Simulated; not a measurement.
## Hybrid functionals on amorphous Si (234 atoms)

Wanted: a ladder of functionals for amorphous Si (234 atoms) at one geometry.

Main program and level: unnamed code; Kohn-Sham DFT, PBE, PAW (set soft_2), plane waves.

Measured values to set the calculation against. Si-Si coordination number quoted from the high-resolution X-ray diffraction study of Laaziri et al (as quoted in “Relationship between diffraction peak, network topology, and amorphous-forming ability in silicon and silica”, 2021, PMC8590056): number of Si about Si 3.9.

Report form: the programs' logs are mostly left out.

### 1. The structure

The cell holds 234 atoms: 234 Si. Its edges and angles: a = 16.902 Å, b = 16.902 Å, c = 16.902 Å, α = 90.0°, β = 90.0°, γ = 90.0°. 234 atoms (234 Si) placed at random at 2.26 g/cm³, melted at 2500 K for 10 ps at fixed volume with the Stillinger-Weber potential (Stillinger and Weber, Phys. Rev. B 31, 5262 (1985)). Quenched from 2100 K to 100 K at 200 K/ps and fixed volume, held 5 ps, then minimised at fixed cell.

Limits known from the start: The quench rate of 200 K/ps is many orders above laboratory rates, so the cell is likely richer in defects and strain than a real sample. The network of bonds at the start is that of the classical potential that made the cell, and needn't be the one that DFT or experiment would give. Sampling is at Γ alone, for a cell whose shortest periodic width is 17 Å.

### 2. Plane-wave single point

This run is the reference for what follows, at a cutoff of 420 eV.

The input, input.yaml:

```yaml
crystal:
  lattice:
    - [16.9022, 0.0, 0.0]
    - [0.0, 16.9022, 0.0]
    - [0.0, 0.0, 16.9022]
  atoms:
    - { symbol: Si, position: [0.55786, 0.04612, 0.34104] }
    - { symbol: Si, position: [0.83184, 0.47514, 0.62929] }
    - { symbol: Si, position: [0.34771, 0.6923, 0.92299] }
    - { symbol: Si, position: [0.44769, 0.49772, 0.08159] }
    - { symbol: Si, position: [0.65228, 0.98589, 0.96529] }
    - { symbol: Si, position: [0.21641, 0.88329, 0.78697] }
    - { symbol: Si, position: [0.48614, 0.07319, 0.9163] }
    - { symbol: Si, position: [0.27782, 0.61991, 0.55705] }
    - { symbol: Si, position: [0.21029, 0.66894, 0.89416] }
    - { symbol: Si, position: [0.49395, 0.74409, 0.03973] }
    - { symbol: Si, position: [0.79968, 0.07188, 0.11514] }
    - { symbol: Si, position: [0.70986, 0.35483, 0.33455] }
    - { symbol: Si, position: [0.20401, 0.48686, 0.77319] }
    - { symbol: Si, position: [0.7282, 0.46097, 0.92572] }
    - { symbol: Si, position: [0.7607, 0.4505, 0.50654] }
    - { symbol: Si, position: [0.06793, 0.88843, 0.96987] }
    - { symbol: Si, position: [0.42878, 0.88808, 0.50869] }
    - { symbol: Si, position: [0.40059, 0.93104, 0.37007] }
    - { symbol: Si, position: [0.64013, 0.55899, 0.99957] }
    - { symbol: Si, position: [0.4158, 0.73502, 0.68097] }
    - { symbol: Si, position: [0.44834, 0.51915, 0.81156] }
    - { symbol: Si, position: [0.93367, 0.58634, 0.35796] }
    - { symbol: Si, position: [0.86104, 0.2909, 0.99429] }
    - { symbol: Si, position: [0.62455, 0.00426, 0.63764] }
    - { symbol: Si, position: [0.3881, 0.37699, 0.42848] }
    - { symbol: Si, position: [0.72267, 0.89409, 0.44711] }
    - { symbol: Si, position: [0.58364, 0.14276, 0.10512] }
    - { symbol: Si, position: [0.07146, 0.73963, 0.44156] }
    - { symbol: Si, position: [0.10754, 0.4219, 0.8545] }
    - { symbol: Si, position: [0.65716, 0.59451, 0.74421] }
    - { symbol: Si, position: [0.7085, 0.87928, 0.28997] }
    - { symbol: Si, position: [0.60976, 0.80869, 0.77603] }
    [... 196 atom lines left out ...]
    - { symbol: Si, position: [0.78736, 0.17287, 0.65268] }
    - { symbol: Si, position: [0.58338, 0.03627, 0.19895] }
    - { symbol: Si, position: [0.21064, 0.8005, 0.10414] }
    - { symbol: Si, position: [0.239, 0.8479, 0.64743] }
    - { symbol: Si, position: [0.14565, 0.09569, 0.71351] }
    - { symbol: Si, position: [0.80862, 0.69124, 0.12389] }
kpoints:
  mp_grid: { grid: [1, 1, 1] }
hamiltonian:
  xc: pbe
scf:
  occupations: { method: gaussian, width: 0.05 }
output:
  forces: true
  stress: true
  populations: true
  dos:
    method: { smearing: { sigma: 0.08 } }
    de: 0.1
    projected: { site_lists: { Si: [Si] } }
  eigenvalues: true
  write_density: true
  write_potential: true
  volumetric_format: npy
```

Launch:

```bash
dft run input.yaml --threads 8 --pin off --max-ram 15872MiB --backend cpu --events-out ev --progress --plain --runs-dir out
```

Run time: 99 s. Hardware: 8 threads of Arm Neoverse V2, shared host; peak memory 7.5 GiB.

The run gave:

* free energy: -148697.2744 eV
* free energy per atom: -635.4584 eV/atom
* SCF cycles: 10
* pressure: -4.398 GPa
* r.m.s. force component: 0.2552 eV/Å
* longest force: 1.091 eV/Å
* Fermi energy: 6.174 eV
* levels partly filled by over 2 per cent: 7
* spilling of the projection: 0.01227

The r.m.s. force component of 0.26 eV/Å and the pressure of -4.4 GPa set the scale for the differences below.

### 3. Functional r2SCAN (500 eV)

The meta-GGA r2SCAN uses the kinetic energy density as well as the density and its gradient. Besides, the cutoff goes from 420 to 500 eV.

This step: Kohn-Sham DFT, r2SCAN, PAW (set soft_2), plane waves.

Changes to input.yaml since step 2:

```diff
@@ -10,3 +10,3 @@
 hamiltonian:
-  xc: pbe
+  xc: r2scan
 scf:
@@ -22,4 +22 @@
   eigenvalues: true
-  write_density: true
-  write_potential: true
-  volumetric_format: npy
```

The job ended after 3 min (8 threads; peak memory 14 GiB).

The program notes that it cut back its work space to fit the memory limit.

Forces differ from the reference by 71 meV/Å r.m.s., 28 % of their size; the pressure by -1.2 GPa. It took 3 min and 10 cycles; the reference's time can't be set against it, since the two runs asked for unlike analyses.

### 4. Functional LDA

LDA has no gradient correction and tends to overbind.

This step: Kohn-Sham DFT, LDA, PAW (set soft_2), plane waves.

Changes to input.yaml since step 3:

```diff
@@ -10,3 +10,3 @@
 hamiltonian:
-  xc: r2scan
+  xc: lda
 scf:
```

The job ended after 93 s (8 threads; peak memory 7 GiB; 12 min of CPU time).

Forces differ from the reference by 26 meV/Å r.m.s., 10 % of their size; the pressure by -2.9 GPa.

### 5. Functional HSE06, support functions

HSE06 mixes in a quarter of exact exchange at short range, which counters self-interaction, at a higher cost. Besides, the basis becomes support functions.

This step: Kohn-Sham DFT, HSE06, PAW (set soft_2), localised support functions (medium).

input.yaml, the sections that differ from step 4:

```yaml
hamiltonian:
  xc: hse06
scf:
  occupations: { method: gaussian, width: 0.05 }
  eigensolver: { kind: { support_functions: { accuracy: medium } } }
  mixing: { beta: 0.4 }
  max_iter: 150
output:
  forces: true
  stress: true
  populations: true
  dos:
    method: { smearing: { sigma: 0.08 } }
    de: 0.1
    projected: { site_lists: { Si: [Si] } }
# crystal, kpoints: as in step 4
```

It took 14 min on 8 threads; peak memory 13 GiB; 1.8 h of CPU time.

The program notes that the band table was not solved further than the SCF left it and it switched symmetry off.

Keys that differ from the reference: hamiltonian.xc = "hse06", support_functions.accuracy = "medium", scf.max_iter = 150 and scf.mixing.beta = 0.4.

Forces differ from the reference by 86 meV/Å r.m.s., 34 % of their size; the pressure by -1.7 GPa. It took 14 min and 13 cycles; the reference's time can't be set against it, since the two runs asked for unlike analyses. The two runs also began from different starting densities, which bears on cycles and time.

### 6. Functional PBEsol

PBEsol restores the gradient expansion of exchange for slowly varying densities and usually gives shorter bonds in solids than PBE.

This step: Kohn-Sham DFT, PBEsol, PAW (set soft_2), plane waves.

input.yaml, the sections that differ from step 5:

```yaml
hamiltonian:
  xc: pbesol
scf:
  occupations: { method: gaussian, width: 0.05 }
output:
  forces: true
  stress: true
  populations: true
  dos:
    method: { smearing: { sigma: 0.08 } }
    de: 0.1
    projected: { site_lists: { Si: [Si] } }
  eigenvalues: true
# crystal, kpoints: as in step 5
```

Wall time 99 s (8 threads); peak memory 7.5 GiB.

Forces differ from the reference by 16 meV/Å r.m.s., 6.3 % of their size; the pressure by -1.8 GPa.

### 7. All settings compared

Differences are against the plane-wave reference (Kohn-Sham DFT, PBE, PAW (set soft_2), plane waves), whose r.m.s. force component is 0.255 eV/Å. Times are for 8 threads of Arm Neoverse V2, shared host. The reference's time includes grids, which some other runs skip.

```csv
run,"Δ force, r.m.s. (meV/Å)",share of r.m.s. force (%),Δ pressure (GPa),cycles,time,host memory (GiB)
reference,-,-,-,10,99 s,7.5
functional r2SCAN (500 eV),71.3,27.9,-1.19,10,3 min,14
functional LDA,26.2,10.3,-2.89,10,93 s,7.0
"functional HSE06, support functions",86.4,33.9,-1.69,13,14 min,13
functional PBEsol,16.0,6.28,-1.80,11,99 s,7.5
```

### 8. What the reference run shows

The comparisons rest on this run, so its electronic structure is set out here.

Neighbours are counted within 2.98 Å (Si-Si).

Length of the force by element and coordination:

```
element  coordination  atoms  mean length of the force (eV/Å)  spread   least   most
     Si           all    234                            0.396   0.197  0.0371   1.09
     Si             4    130                            0.342   0.185  0.0371  0.881
     Si             5     89                            0.453   0.189  0.0872  0.985
     Si             6     14                            0.477   0.128   0.227  0.697
     Si             7      1                             1.09       0    1.09   1.09
```

The mean of these charges, 0.049 e, is only the charge that the projection spills.

Löwdin charges by element and coordination (they lack the spilled electrons, 0.049 e an atom on average):

```csv
element,coordination,atoms,mean charge (e),spread,least,most
Si,all,234,0.0491,0.0261,-0.0298,0.125
Si,4,130,0.0545,0.0228,-0.0298,0.125
Si,5,89,0.0396,0.0278,-0.0296,0.110
Si,6,14,0.0579,0.0272,0.019,0.106
Si,7,1,0.0671,0,0.0671,0.0671
```

Density of states as counts of states in windows of 0.5 eV (from the Fermi level), total and the larger projections:

```
from (eV)  to (eV)  total  Si p  Si s
      -10     -9.5   46.4  15.7  30.4
     -9.5       -9   32.3  11.3  20.8
       -9     -8.5   23.1   8.1  15.0
     -8.5       -8   40.3  14.9  25.2
       -8     -7.5   37.3  14.8  22.2
     -7.5       -7   29.7  13.0  16.5
       -7     -6.5   32.6  15.3  17.0
     -6.5       -6   31.9  16.7  15.0
       -6     -5.5   32.2  18.4  13.5
     -5.5       -5   33.1  20.7  12.0
       -5     -4.5   35.0  24.9   9.8
     -4.5       -4   42.5  34.9   7.2
       -4     -3.5   49.7  42.8   6.5
     -3.5       -3   62.8  55.6   6.5
       -3     -2.5   70.9  64.2   5.9
     -2.5       -2   66.8  60.7   5.1
       -2     -1.5   59.3  53.5   4.7
     -1.5       -1   47.5  41.9   4.5
       -1     -0.5   39.8  33.6   4.9
     -0.5        0   39.4  30.9   6.8
        0      0.5   39.7  29.5   7.9
      0.5        1   43.9  30.6   9.8
        1      1.5   50.3  33.8  11.1
      1.5        2   60.5  40.3  12.3
        2      2.5   69.3  46.1  12.3
      2.5        3   67.1  43.9  10.4
```

The curve was stored every 0.100 eV, coarse against its broadening of 0.08 eV, so these counts are rough.

Between -13 and -10 eV lie 80 more states.

The levels nearest the highest filled one (over half full), pooled over k-points and spins:

```
level less the highest filled one (eV)  occupation
                                -0.117           2
                                -0.103        2.00
                               -0.0693        1.98
                               -0.0565        1.94
                               -0.0299        1.75
                                     0        1.24
                                0.0297       0.592
                                0.0494       0.274
                                0.0648       0.126
                                 0.071       0.088
                                0.0977       0.014
                                 0.158           0
```

Electrostatic potential energy in the ac plane at fractional y = 0.070, with atoms of Si within 0.2 Å of it. With pseudopotentials it is smooth inside the atoms' cores, unlike the true potential.

Ten even steps from '0' (-45 eV) to '9' (10 eV), each cell a mean:
```
8889999999998889999999876789999998889999998889999
9888899999862115899998300058999999999999742258999
9877899999861015888888622378888998744588710027999
9999999888888788841137888987535788300058876688889
9999999888899999730027999997546899754589999998668
8889987678999999987789998767889999999999888998888
6679873025899999999999984001689999999997424789987
8899986457999999999999985223789999999997424789998
8999998777899999999999999889998888899999888999988
5899986101588754589999999999999875457999999998754
7899986212588400058999999999999974347899999999866
9999999888998744579999999999999998888777899999999
9999999999998777899999999999999999998777899999999
9999999999973003799888999999999999999877899999999
5799999999984114787322589876678999999754589999754
0589999999999889996200488730148999999877788998500
6899999999999999998777899865578999999999754688865
9999999999999999999999999998889999999998631379999
9999999999999999999999999986436899999999877899999
9998644689999999987789999986446899999987889999999
9998411488888999730027999999888999998620148999999
7778877899988999731137999999999999998620148999998
1004899999999999988889999999999987678888889889985
2125899999999999999999999999999986567999999888986
```
Columns run along a (16.9 Å; values clipped at the 3rd and 97th percentile), rows up along c (16.9 Å). Atoms in or near the plane, at fractional coordinates: Si at (0.49, 0.92), Si at (0.80, 0.12), Si at (0.38, 0.12), Si at (0.73, 0.84), Si at (0.87, 0.90), Si at (0.30, 0.55), Si at (0.28, 0.41), Si at (0.27, 0.90), Si at (0.38, 0.82), Si at (0.41, 0.36), Si at (0.53, 0.71), Si at (0.17, 0.58), Si at (0.02, 0.04).

Valence density in the ac plane at fractional y = 0.070, with atoms of Si within 0.2 Å of it. It is the smooth field of the valence electrons, not physical close to the nuclei.

Values in e/Å³, 13 rows by 16 columns, each cell a mean:
```
0.27 0.20 0.06 0.20 0.31 0.15 0.10 0.29 0.26 0.11 0.19 0.21 0.12 0.25 0.31 0.13
0.20 0.20 0.16 0.31 0.30 0.40 0.33 0.36 0.36 0.29 0.27 0.28 0.36 0.33 0.34 0.19
0.21 0.13 0.32 0.23 0.11 0.26 0.28 0.20 0.26 0.35 0.26 0.26 0.23 0.16 0.25 0.34
0.31 0.30 0.35 0.20 0.03 0.06 0.12 0.23 0.28 0.31 0.09 0.07 0.18 0.30 0.25 0.28
0.21 0.16 0.42 0.24 0.09 0.08 0.04 0.09 0.22 0.28 0.28 0.18 0.16 0.26 0.19 0.24
0.22 0.16 0.28 0.39 0.35 0.27 0.09 0.02 0.02 0.08 0.31 0.37 0.22 0.10 0.17 0.32
0.09 0.08 0.14 0.17 0.40 0.29 0.06 0.03 0.02 0.03 0.09 0.26 0.36 0.17 0.06 0.11
0.18 0.04 0.05 0.22 0.28 0.34 0.24 0.20 0.15 0.20 0.17 0.16 0.38 0.27 0.08 0.21
0.30 0.11 0.05 0.10 0.16 0.21 0.29 0.33 0.34 0.35 0.18 0.09 0.23 0.36 0.28 0.31
0.19 0.15 0.07 0.02 0.02 0.07 0.17 0.10 0.18 0.31 0.11 0.03 0.12 0.32 0.30 0.21
0.15 0.27 0.27 0.15 0.08 0.18 0.27 0.10 0.18 0.37 0.20 0.10 0.22 0.25 0.11 0.08
0.26 0.36 0.29 0.24 0.19 0.29 0.28 0.19 0.13 0.23 0.15 0.20 0.32 0.30 0.15 0.13
0.26 0.25 0.06 0.10 0.18 0.16 0.17 0.19 0.11 0.09 0.26 0.35 0.22 0.20 0.24 0.33
```
Columns run along a (16.9 Å), rows up along c (16.9 Å). Atoms in or near the plane, at fractional coordinates: Si at (0.49, 0.92), Si at (0.80, 0.12), Si at (0.38, 0.12), Si at (0.73, 0.84), Si at (0.87, 0.90), Si at (0.30, 0.55), Si at (0.28, 0.41), Si at (0.27, 0.90), Si at (0.38, 0.82), Si at (0.41, 0.36), Si at (0.53, 0.71), Si at (0.17, 0.58), Si at (0.02, 0.04).

Löwdin charges run from -0.03 to +0.13 e, about a mean that is the spilled charge alone. Within 0.4 eV of the Fermi level the largest share is Si p (81 % of the projected weight).

### 9. Distances and neighbours

These statistics describe the geometry on which the runs were made.

Density 2.26 g/cm³, 20.64 Å³ an atom.

Pair distribution function in bins of 0.2 Å:

```
r (Å)  total
 2.30   1.38
 2.50   3.65
 2.70   0.66
 2.90   0.29
 3.10   0.37
 3.30   0.72
 3.50   0.55
 3.70   1.42
 3.90   1.79
 4.10   1.51
 4.30   1.06
 4.50   0.88
 4.70   0.79
 4.90   0.85
 5.10   0.83
 5.30   0.92
 5.50   0.92
 5.70   1.05
 5.90   1.08
 6.10   1.10
 6.30   1.00
 6.50   0.94
 6.70   0.96
 6.90   0.99
 7.10   1.00
 7.30   1.05
 7.50   1.04
 7.70   1.00
```

Bonds by pair of elements; cutoffs follow the first minimum of g(r), held within bounds set by covalent radii, and pairs that aren't listed don't count as bonded:

```
pair A-B  cutoff (Å)  bonds  mean length (Å)  spread (Å)  shortest (Å)  B about A  A about B
   Si-Si        2.98    528             2.50       0.138          2.32       4.51       4.51
```

How many atoms have how many bonded neighbours:

```
element  mean    4   5   6  7
     Si  4.51  130  89  14  1
```

The first peak of g(r) lies near 2.4 Å. With the cutoffs above, 56 % of Si atoms have 4 bonded neighbours.

The surroundings of Si208, which has 6 bonded neighbours where the commonest count for Si is 4, nearest first, numbered as they follow in the input and with coordinates relative to it.

| atom | x | y | z | distance (Å) | bonds | Löwdin charge (e) | Fx | Fy | Fz (eV/Å) |
| --- | --- | --- | --- | --- | --- | --- | --- | --- | --- |
| Si208 | 0.00 | 0.00 | 0.00 | 0.00 | 6 | 0.04 | -0.18 | -0.11 | 0.28 |
| Si220 | -1.68 | 1.09 | -1.40 | 2.45 | 4 | 0.05 | 0.32 | 0.16 | 0.09 |
| Si150 | 0.12 | 1.62 | 2.00 | 2.57 | 6 | 0.06 | 0.27 | -0.33 | -0.25 |
| Si181 | 2.29 | -1.20 | -0.51 | 2.64 | 5 | 0.04 | -0.30 | 0.07 | -0.08 |
| Si187 | -1.82 | -1.92 | 0.15 | 2.65 | 5 | 0.01 | -0.11 | 0.12 | 0.02 |
| Si219 | 1.89 | 2.06 | -0.09 | 2.80 | 5 | 0.01 | -0.10 | 0.52 | -0.30 |
| Si200 | 1.04 | -2.12 | 1.66 | 2.89 | 5 | 0.11 | 0.52 | 0.58 | 0.01 |
| Si23 | -0.08 | -0.58 | 3.24 | 3.29 | 5 | 0.08 | 0.32 | -0.33 | 0.02 |
| Si209 | 2.27 | -0.36 | -2.81 | 3.64 | 4 | 0.07 | -0.21 | 0.33 | 0.09 |
| Si44 | -2.14 | -1.58 | 2.54 | 3.68 | 4 | 0.04 | -0.33 | -0.17 | -0.07 |
| Si110 | 1.75 | 1.98 | -2.61 | 3.71 | 4 | 0.05 | 0.03 | -0.10 | -0.04 |

The column of bonds counts only the pairs Si-Si within 2.98 Å; other neighbours, such as metal atoms beside each other in a compound, aren't counted, and periodic images can show an atom twice.

### 10. Results

```json
{
 "free energy per atom": "-635.4584 eV/atom",
 "pressure": "-4.398 GPa",
 "r.m.s. force component": "0.2552 eV/Å",
 "wall time of the 5 DFT runs": "21 min"
}
```

What this shows: Changes of model move the forces as follows: functional PBEsol (6.3 %), functional LDA (10 %), functional r2SCAN (500 eV) (28 %) and functional HSE06, support functions (34 %).

7 levels are partly filled, by over 2 % (at Γ alone): at this level the cell shows no clear gap. Levels of broken or missing bonds inside a gap of the host would look the same. With the cutoffs above, 56 % of Si atoms have 4 bonded neighbours.

**Limits.** The geometry was minimised with a classical potential after classical dynamics and isn't relaxed at this level: its force components are 0.26 eV/Å r.m.s. The pressure of -4.4 GPa belongs to a cell and atoms that aren't relaxed at this level.

Against the measurements quoted at the start:

| quantity | measured | this cell | difference | method of the measurement |
| --- | --- | --- | --- | --- |
| number of Si about Si | 3.9 | 4.51 | +15.7 % | X-ray diffraction |

The cell differs from the measured neighbour counts by up to 15.7 %. The network comes from the model that made the cell; DFT did not move the atoms, so distances and counts test that model. Our coordination numbers hang on a cutoff, and experiments count neighbours in their own ways.

[Logs are printed without paths, hosts, clocks, repeated set-up lines and the standing remarks that a program may print on its own settings, such as how far it seeks lower states.]

[Hosts, paths, dates, database ids (printed as entryN), source tags and the programs' standing remarks are cut or masked in the printed files.]
